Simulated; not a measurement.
# Bands by layer and vacuum level of the (111) face of bcc Rb (12-atom slab)

How far below the vacuum do the levels of the (111) face of bcc Rb (12-atom slab) lie, and where along the normal do they sit?

Method: DFT, PBEsol, plane-wave PAW, default files, scalar-relativistic.

The database entry behind the starting cell lists a temperature near 78 K, so it need not match the best structure at ambient conditions.

## (1) The structure

It takes space group Im-3m (No. 229, cubic). Conventional cell: a = 5.605 Å, b = 5.605 Å, c = 5.605 Å, α = 90.00°, β = 90.00°, γ = 90.00°. Rb has 8 Rb at 4.85 Å nearest.

Coordinates:

```cif
data_structure
_symmetry_space_group_name_H-M 'P 1'
_symmetry_Int_Tables_number 1
_cell_length_a 4.8541
_cell_length_b 4.8541
_cell_length_c 4.8541
_cell_angle_alpha 109.471
_cell_angle_beta 109.471
_cell_angle_gamma 109.471
_cell_volume 88.04
loop_
_atom_site_label
_atom_site_type_symbol
_atom_site_fract_x
_atom_site_fract_y
_atom_site_fract_z
_atom_site_occupancy
Rb1 Rb 0.00000 0.00000 0.00000 1
```

## (2) The crystal that the slab is cut from

The crystal itself, as given and without relaxation, is the reference for what the surface changes.

File input.yaml:

```yaml
crystal:
  lattice:
    - [-2.8025, 2.8025, 2.8025]
    - [2.8025, -2.8025, 2.8025]
    - [2.8025, 2.8025, -2.8025]
  atoms:
    - { symbol: Rb, position: [0.0, 0.0, 0.0] }
kpoints:
  mp_grid: { grid: [6, 6, 6] }
scf:
  occupations: { method: fermi_dirac, width: 0.05 }
  n_extra_bands: 4
hamiltonian:
  xc: pbesol
  pseudopotentials: { kind: paw }
output:
  forces: true
  stress: true
```

On the command line:

```bash
> dft run input.yaml --threads 4 --pin off --max-ram 12288MiB --backend cpu --events-out ev --progress --plain --runs-dir out
```

Numbers of over 12 decimals in the logs are rounded to 6 here.

Log:

```text
scf.n_extra_bands = 4 over 5 filled bands (N_el = 9.0): the run solves 9 bands
Engine: dft, aarch64-unknown-linux-gnu
Pseudopotentials: kind: paw
Pseudopotential: Rb, paw, valence charge 9, recommended cutoff 420 eV (normal), Rb.paw
Functional definition: PBEsol
  exchange = pbesol_x
  correlation = pbesol_c
Crystal: 1 atoms, lattice volume = 88.043 Å³
Basis set: ecut = 420 eV, 1721 PW (Γ), exchange–correlation on 72×72×72 points (8 copies of the dense FFT grid, shifted against one another)
Bands: 9, of which v1, the nominal top of the filled ones, is band 5 counted from 1 (4 counted from 0)
Symmetry: 48 space group operations
Space group: Im-3m (ITA 229), of the structure as read, at distance tolerance 4.4e-5 Å
k-points: 16 of 216
Non-local potential: Rb, projectors of the file, l = 0: 3, l = 1: 2, l = 2: 2
PAW form: soft (Blöchl's): semilocal exchange-correlation on the pseudo side does not see the compensation charge
PAW frozen core: Rb, regenerated for the run's functional, and the local potential with it (the file was generated under x = pbe(κ = 0.804, μ = 0.219515), c = pbe(β = 0.066725))
PAW one-centre angular grid: Rb, 110 points (default); XC on 64 Gauss nodes
Initial density: superposition of atomic densities (neutral atoms: chi_scale 0, normalization atom), corrected by the library's trained network
Initial wavefunctions: pseudopotential atomic-orbital guess
Functional: x = pbesol(κ = 0.804, μ = 0.123457), c = pbesol(β = 0.046)
SCF iter   1: F=—  HF=-3216.982658 eV  |F-HF|=—  |Δ(HF+E_count)|=         —  Δρ=6.14e-4  dr2=1.19e-4  ethr=1.77e-3  ⟨swp⟩=7.0  Hψ=1209  notcnv=0
preconditioner: auto → none  [insulator: Δε(μ)=0.229 eV  Ē_g=3.699 eV  σ=0.050 eV  W_gap=0.55  n_scr=12 (ndim 8)  ℏωp=4.0 eV  f_vac=0.000  D(μ)=2.23/eV (n_scr^D=12)  ε∞_Penn≈2.1]
SCF iter   2: F=—  HF=-3216.983234 eV  |F-HF|=—  |Δ(HF+E_count)|=   5.76e-4  Δρ=2.37e-4  dr2=1.64e-5  ethr=1.32e-6  ⟨swp⟩=3.3  Hψ=390  notcnv=0
SCF iter   3: F=—  HF=-3216.983254 eV  |F-HF|=—  |Δ(HF+E_count)|=   1.94e-5  Δρ=4.35e-5  dr2=7.63e-7  ethr=1.82e-7  ⟨swp⟩=2.4  Hψ=215  notcnv=0
iter 4 did not close the SCF: its close was put off for the readings that it lacked (scf_convergence_deferred on its scf_iter line)
SCF iter   4: F=-3216.983255 eV  HF=-3216.983255 eV  |F-HF|=4.93e-8  |Δ(HF+E_count)|=   6.83e-7  Δρ=1.07e-5  dr2=3.30e-8  ethr=8.48e-9  ⟨swp⟩=2.0  Hψ=200  notcnv=0
iter 5 did not close the SCF: its close was put off for the readings that it lacked (scf_convergence_deferred on its scf_iter line)
SCF iter   5: F=-3216.983255 eV  HF=-3216.983255 eV  |F-HF|=3.39e-9  |Δ(HF+E_count)|=   5.54e-8  Δρ=1.54e-6  dr2=1.20e-9  ethr=3.67e-10  ⟨swp⟩=2.0  Hψ=216  notcnv=0
SCF iter   6: F=-3216.983255 eV  HF=-3216.983255 eV  |F-HF|=2.73e-12  |Δ(HF+E_count)|=   3.91e-9  Δρ=1.89e-7  dr2=6.95e-12  ethr=1.34e-11  ⟨swp⟩=2.0  Hψ=454  notcnv=0
SCF 1 converged in 6 iterations: F = -3216.983255 eV  dr2 = 6.95e-12
  greatest PAW one-centre occupation: 0.975 electrons in one spin orbital (limit 2), on the Rb atom at site 0 (counted from 0), in its partial waves of l = 0
SCF converged after 6 iterations
Free energy (F): -3216.983255 eV
Harris-Foulkes:  -3216.983255 eV  (|F-HF|=2.73e-12)
Internal energy: -3216.967472 eV  (E = F + TS)
E sigma→0 (E₀):  -3216.975363 eV
Entropy (-TS):   -0.015783 eV (-15.783 meV/atom)
Fermi energy:    2.025290 eV
--- Per-component energies (eV) ---
  E_band       = -117.802550
  E_kinetic    = 190.876995
  E_local      = -703.434855  (includes V_loc(G=0)·N_el)
  E_nonlocal   = 175.141005
  E_hartree    = 196.006695
  E_xc         = -127.752097
  E_vxc        = -134.268179  (∫ρ·V_xc dr)
  E_paw        = -2569.276129  (= ΣΔE_a)
  E_vpaw       = -38.130873  (= ΣTr[D̂ρ^β])
  E_aug_tail   = -0.000001  (compensation charges beyond the density's cutoff)
  E_ewald      = -378.652756
  E_core_change = 0.123671  (= ΣΔE_core)
  E_smearing   = -0.015783  (= −TS)
  E_closure    = 0.000000  (closes the sum)
  Σ components = -3216.983255   (vs F -3216.983255, Δ=0.00e0)
--- Forces (eV/Å), atoms counted from 1 ---
  atom   1  Rb     0.00000000    -0.00000000     0.00000000
  max |Σ_I F_I| component: 2.05e-32 eV/Å
--- Stress (GPa, compression-positive) ---
       -0.034205      -0.000000       0.000000
       -0.000000      -0.034205       0.000000
        0.000000       0.000000      -0.034205
  P = ⅓ Tr σ = -0.0342 GPa (-0.342 kbar)
```

The job ended after 0.35 s (4 threads of Arm Neoverse V2, shared host; peak memory 0.29 GiB).

In the SCF lines HF is the Harris–Foulkes energy and dr2 the Hartree energy of the density residual, in eV; the loop may stop once dr2 is under the threshold and the program's other checks hold. Hψ counts applications of the Hamiltonian.

Numbers from this step:

```yaml
free_energy: -3216.9833 eV
energy_at_zero_smearing: -3216.9754 eV
smearing_term_ts: 0.01578 eV
fermi_energy: 2.025 eV
symmetry_operations: 48
pressure: -0.03420 GPa
```

The run ends at a pressure of -0.03 GPa.

## (3) Relaxation

System of this step: Rb. The cell holds 12 atoms: 12 Rb. Cell: a = 7.927 Å, b = 7.927 Å, c = 33.798 Å, α = 90.0°, β = 90.0°, γ = 60.0°. It derives from Rb. How the cell was made: stoichiometric; both faces alike. Regions: L1, 1 atom (1 Rb); L2, 1 atom (1 Rb); L3, 1 atom (1 Rb); mid, 2 atoms (2 Rb); rest, 7 atoms (7 Rb). Vacuum lies along c.

Levels and vacuum steps follow bond lengths, so the atoms are relaxed first. 4 atoms are held to stand for the bulk.

File input.yaml:

```yaml
crystal:
  lattice:
    - [7.9266670171, 0.0, 0.0]
    - [3.9633335086, 6.8646950041, 0.0]
    - [0.0, 0.0, 33.7982654234]
  atoms:
    - { symbol: Rb, position: [0.0, 0.0, 0.763301462] }
    - { symbol: Rb, position: [0.333333333, 0.333333333, 0.715428469] }
    - { symbol: Rb, position: [0.666666667, 0.666666667, 0.667555476] }
    - { symbol: Rb, position: [0.0, 0.0, 0.619682483] }
    - { symbol: Rb, position: [0.333333333, 0.333333333, 0.57180949] }
    - { symbol: Rb, position: [0.666666667, 0.666666667, 0.523936497] }
    - { symbol: Rb, position: [0.0, 0.0, 0.476063503] }
    - { symbol: Rb, position: [0.333333333, 0.333333333, 0.42819051] }
    - { symbol: Rb, position: [0.666666667, 0.666666667, 0.380317517] }
    - { symbol: Rb, position: [0.0, 0.0, 0.332444524] }
    - { symbol: Rb, position: [0.333333333, 0.333333333, 0.284571531] }
    - { symbol: Rb, position: [0.666666667, 0.666666667, 0.236698538] }
kpoints:
  mp_grid: { grid: [6, 6, 1] }
scf:
  occupations: { method: fermi_dirac, width: 0.05 }
  n_extra_bands: 11
hamiltonian:
  xc: pbesol
  pseudopotentials: { kind: paw }
output:
  forces: true
  write_potential: true
  volumetric_format: []
relax:
  f_tol: 0.03
  max_steps: 45
  constraints: [{ sites: [4, 5, 6, 7] }]
```

Log:

```text
[...]
Crystal: 12 atoms, lattice volume = 1839.104 Å³
Basis set: ecut = 420 eV, 35843 PW (Γ), exchange–correlation on 108×108×480 points (8 copies of the dense FFT grid, shifted against one another)
Bands: 65, of which v1, the nominal top of the filled ones, is band 54 counted from 1 (53 counted from 0)
Symmetry: 12 space group operations
[...]
k-points: 7 of 36
[...]
SCF iter   1: F=—  HF=-38603.241574 eV  |F-HF|=—  |Δ(HF+E_count)|=         —  Δρ=1.22e-3  dr2=2.27e0  ethr=1.77e-3  ⟨swp⟩=20.1  Hψ=2597  notcnv=0
[...]
SCF iter   6: F=-38603.129574 eV  HF=-38603.129577 eV  |F-HF|=2.51e-6  |Δ(HF+E_count)|=   5.97e-7  Δρ=1.27e-5  dr2=4.92e-6  ethr=2.08e-8  ⟨swp⟩=16.4  Hψ=4675  notcnv=0
SCF 1 converged in 6 iterations: F = -38603.129574 eV  dr2 = 4.92e-6
[...]
relax step   1: F+E_penalty+E_count = -38603.12957405 eV  Δ(F+E_penalty+E_count) = +0.000e0 eV  max|allowed force component| = 4.850e-2 eV/Å  Δτ_max = 0.0000 Å  (6 SCF iters, dr2 threshold 2.25e-5 eV, accepted)
[...]
iter 1 solved again at ethr=4.58e-7 eV; its pass at ethr=3.10e-3 eV (dr2=4.95e-4 eV) is discarded
[...]
SCF iter   5: F=-38603.132405 eV  HF=-38603.132405 eV  |F-HF|=8.55e-9  |Δ(HF+E_count)|=   4.56e-8  Δρ=9.05e-7  dr2=4.79e-8  ethr=9.26e-11  ⟨swp⟩=13.3  Hψ=3365  notcnv=0
SCF 2 converged in 5 iterations: F = -38603.132405 eV  dr2 = 4.79e-8
relax step   2: F+E_penalty+E_count = -38603.13240494 eV  Δ(F+E_penalty+E_count) = -2.831e-3 eV  max|allowed force component| = 4.580e-2 eV/Å  Δτ_max = 0.0219 Å  (5 SCF iters, accepted)
SCF iter   1: F=—  HF=-38603.147917 eV  |F-HF|=—  |Δ(HF+E_count)|=         —  Δρ=3.56e-4  dr2=7.19e-3  ethr=1.83e-4  ⟨swp⟩=9.9  Hψ=1618  notcnv=0
[...]
SCF iter   7: F=-38603.150365 eV  HF=-38603.150365 eV  |F-HF|=1.26e-8  |Δ(HF+E_count)|=   6.04e-8  Δρ=5.88e-7  dr2=3.30e-8  ethr=9.26e-11  ⟨swp⟩=12.7  Hψ=3322  notcnv=0
SCF 3 converged in 7 iterations: F = -38603.150365 eV  dr2 = 3.30e-8
relax step   3: F+E_penalty+E_count = -38603.15036478 eV  Δ(F+E_penalty+E_count) = -1.796e-2 eV  max|allowed force component| = 1.091e-2 eV/Å  Δτ_max = 0.1944 Å  (7 SCF iters, accepted)
[...]
relax step   4: F+E_penalty+E_count = -38603.15198278 eV  Δ(F+E_penalty+E_count) = -1.618e-3 eV  max|allowed force component| = 1.176e-2 eV/Å  Δτ_max = 0.1216 Å  (6 SCF iters, accepted)
SCF iter   1: F=—  HF=-38603.151933 eV  |F-HF|=—  |Δ(HF+E_count)|=         —  Δρ=5.14e-5  dr2=9.14e-4  ethr=9.13e-6  ⟨swp⟩=3.0  Hψ=829  notcnv=0
[...]
SCF iter   5: F=-38603.152410 eV  HF=-38603.152410 eV  |F-HF|=2.12e-8  |Δ(HF+E_count)|=   3.20e-7  Δρ=1.12e-6  dr2=9.72e-8  ethr=9.26e-11  ⟨swp⟩=12.4  Hψ=3973  notcnv=0
SCF 5 converged in 5 iterations: F = -38603.152410 eV  dr2 = 9.72e-8
relax step   5: F+E_penalty+E_count = -38603.15240983 eV  Δ(F+E_penalty+E_count) = -4.271e-4 eV  max|allowed force component| = 3.245e-3 eV/Å  Δτ_max = 0.0394 Å  (5 SCF iters, accepted)
NSCF: frozen V_eff on 7 k-points
the band table was solved once a step of the walk had ended and its energy, with any forces and stress, was formed, with the checks that follow a solve (2506 applications of the Hamiltonian). They found nothing against the state; the energy, forces and stress were not computed again (output.eigenvalues in the input reference)
WARN: The output density's exchange-correlation potential varies sharply where the density is thin. Do not read a vacuum level from v_tot or v_xc, or from such a field of the output density. On a cell that repeats whose density bears no net charge and no dipole along the vacuum's axis use v_es (v_loc + v_h of the components); under efield.dipole_correction with no amplitude use v_es + v_field, which holds any externa [...]
SCF converged after 5 iterations
Free energy (F): -38603.152410 eV
[...]
Internal energy: -38603.045554 eV  (E = F + TS)
E sigma→0 (E₀):  -38603.098982 eV
Entropy (-TS):   -0.106856 eV (-8.905 meV/atom)
Fermi energy:    0.298445 eV
[...]
--- Forces (eV/Å), atoms counted from 1 ---
  atom   1  Rb     0.00000000    -0.00000000     0.00238162
  atom   2  Rb     0.00000000    -0.00000000     0.00032246
  atom   3  Rb     0.00000000     0.00000000     0.00018882
  atom   4  Rb    -0.00000000     0.00000000    -0.00324464
  atom   5  Rb    -0.00000000     0.00000000    -0.02135194
  atom   6  Rb     0.00000000    -0.00000000     0.02809726
  atom   7  Rb    -0.00000000     0.00000000    -0.02809726
  atom   8  Rb     0.00000000    -0.00000000     0.02135194
  atom   9  Rb     0.00000000    -0.00000000     0.00324464
  atom  10  Rb    -0.00000000    -0.00000000    -0.00018882
  atom  11  Rb     0.00000000     0.00000000    -0.00032246
  atom  12  Rb    -0.00000000     0.00000000    -0.00238162
  max |Σ_I F_I| component: 7.37e-18 eV/Å
--- Band table (eV; the first three rows and the last of 7) ---
  k-point 0: bands = [... 50 lower, -0.9610, -0.3753, 0.2753, 0.8790, 1.3890, 1.3920, 1.3920, 1.4188, ... 7 higher]
  k-point 1: bands = [... 50 lower, -0.8582, -0.2837, 0.3481, 0.7180, 0.8954, 0.9361, 1.0570, 1.1701, ... 7 higher]
  k-point 2: bands = [... 50 lower, -0.5581, -0.0456, -0.0086, 0.1770, 0.5073, 0.5684, 0.7212, 0.9873, ... 7 higher]
  k-point 6: bands = [... 50 lower, -0.4204, -0.2010, -0.1822, -0.1822, 0.1861, 0.1966, 0.1966, 0.6381, ... 7 higher]
--- Relaxed structure (5 steps of the walk, 5 accepted, 0 SCFs on fresh bases) ---
  F+E_penalty+E_count = -38603.15240983 eV   max|allowed force component| = 3.245e-3 eV/Å
  atoms:
    - { symbol: Rb, position: [-4.407863317815277e-18, 8.815726635586e-19, 0.753625] }
    - { symbol: Rb, position: [0.333333, 0.333333, 0.711383] }
    - { symbol: Rb, position: [0.666667, 0.666667, 0.670601] }
    - { symbol: Rb, position: [-1.688939401548515e-18, 3.377878803079976e-19, 0.615975] }
    - { symbol: Rb, position: [0.333333, 0.333333, 0.57180949] }
    - { symbol: Rb, position: [0.666667, 0.666667, 0.523936497] }
    - { symbol: Rb, position: [0.0, 0.0, 0.476064] }
    - { symbol: Rb, position: [0.333333, 0.333333, 0.42819051] }
    - { symbol: Rb, position: [0.666667, 0.666667, 0.384025] }
    - { symbol: Rb, position: [-1.3875065948347761e-18, 2.775013189655561e-19, 0.329399] }
    - { symbol: Rb, position: [0.333333, 0.333333, 0.288617] }
    - { symbol: Rb, position: [0.666667, 0.666667, 0.246375] }
```

Run time: 52 s. Hardware: 4 threads; peak memory 2.9 GiB.

The steps of the relaxation:

```tsv
step	energy less that of the first step (eV)	largest force component (eV/Å)
1	0.0000	0.0485
2	-0.0028	0.0458
3	-0.0208	0.0109
4	-0.0224	0.0118
5	-0.0228	0.0032
```

Forces are held to the 12 operations that the run works with; a distortion that breaks them can't arise in this run.

The atoms that moved most (Å):

```tsv
atom	dx	dy	dz	length
Rb12	0.000	0.000	0.327	0.327
Rb1	0.000	0.000	-0.327	0.327
Rb11	0.000	0.000	0.137	0.137
Rb2	0.000	0.000	-0.137	0.137
Rb4	0.000	0.000	-0.125	0.125
Rb9	0.000	0.000	0.125	0.125
Rb3	0.000	0.000	0.103	0.103
Rb10	0.000	0.000	-0.103	0.103
```

This step gave:

```yaml
free_energy: -38603.1524 eV
energy_at_zero_smearing: -38603.0990 eV
smearing_term_ts: 0.1069 eV
fermi_energy: 0.2984 eV
symmetry_operations: 12
work_function_upper_face: 2.119 eV
work_function_lower_face: 2.119 eV
```

The relaxation ends 1.9 meV an atom lower, with a largest force component of 0.0032 eV/Å on the free atoms.

(Part 1 of 2 ends here.)

[Logs are printed without paths, hosts, clocks, repeated set-up lines and the standing remarks that a program may print on its own settings, such as how far it seeks lower states.]

[Hosts, paths, dates, database ids (printed as entryN), source tags and the programs' standing remarks are cut or masked in the printed files.]

[Maps of the electrostatic potential energy from the program leave out the sawtooth potential of an applied field or a dipole correction, so their vacuum need not be flat; work functions include it.]
